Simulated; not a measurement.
Records of electronic-structure calculations.

CdS (Hawleyite, F-43m): phonons and vibrational spectra. Symmetry: F-43m, No. 216, cubic system. Conventional cell: a = 5.757 Å, b = 5.757 Å, c = 5.757 Å, α = 90.00°, β = 90.00°, γ = 90.00°. Nearest to Cd lie 4 S at 2.49 Å. S has 4 Cd at 2.49 Å nearest. Farther neighbours and most contacts between anions are not listed. The calculation used DFT LDA, scalar-relativistic, plane waves, PAW; PAW set soft_1, with cutoff 420 eV, 12×12×12 k-mesh, 4×4×4 q-mesh, fixed occupations, PAW set soft 1 in one of its runs. The space group after relaxation (within 0.01 Å) is F-43m. The volume per atom is 23.8 Å³ and the gap on the k-mesh is 0.947 eV. The highest optical mode at the zone centre (no LO-TO term) is 244 cm⁻¹, the top of the zone-centre spectrum with the field is 297 cm⁻¹ and the lowest optical zone-centre mode is 244 cm⁻¹. The mean high-frequency dielectric constant is 6.63. The mean static dielectric constant is 9.79. The largest Born charge (third of the trace) is 2.13 e, the lowest mode on the q mesh (acoustic modes at Γ apart) is 34.0 cm⁻¹ and the highest frequency on the path or at a solved wavevector is 307 cm⁻¹. The zero-point energy per atom is 33.5 meV and the heat capacity at 300 K is 23.0 J/(mol atoms K). The vibrational entropy at 300 K is 35.8 J/(mol atoms K) and the Debye temperature (second moment) is 389 K. The imaginary modes on the 4×4×4 q mesh are none. It took 7 runs, 8 min in all on 4 threads of Arm Neoverse V1, shared host (the runs of this entry). The structure is a minimum as far as tested: no mode is imaginary at the 8 irreducible wavevectors of the 4×4×4 mesh, and the softest away from the acoustic zeros lies at 34 cm⁻¹. Without the field, the optical modes at Γ form one degenerate level at 244 cm⁻¹. The program's warnings: phonon interpolation lacks quadrupole term. The program warns that the interpolation holds no quadrupole term, so branches close to Γ can be off in this crystal. The PAW files were made for PBE and serve the other functionals too. With the macroscopic field of the longitudinal modes the top of the zone-centre spectrum lies at 297 cm⁻¹, against 244 cm⁻¹ without it. With the field response the log warns that the k mesh is coarse for the force constants too, so the frequencies may not be converged. These are harmonic frequencies at zero temperature: anharmonic shifts, linewidths and thermal expansion are left out.

[Hosts, paths, dates, database ids (printed as entryN), source tags and the programs' standing remarks are cut or masked in the printed files.]
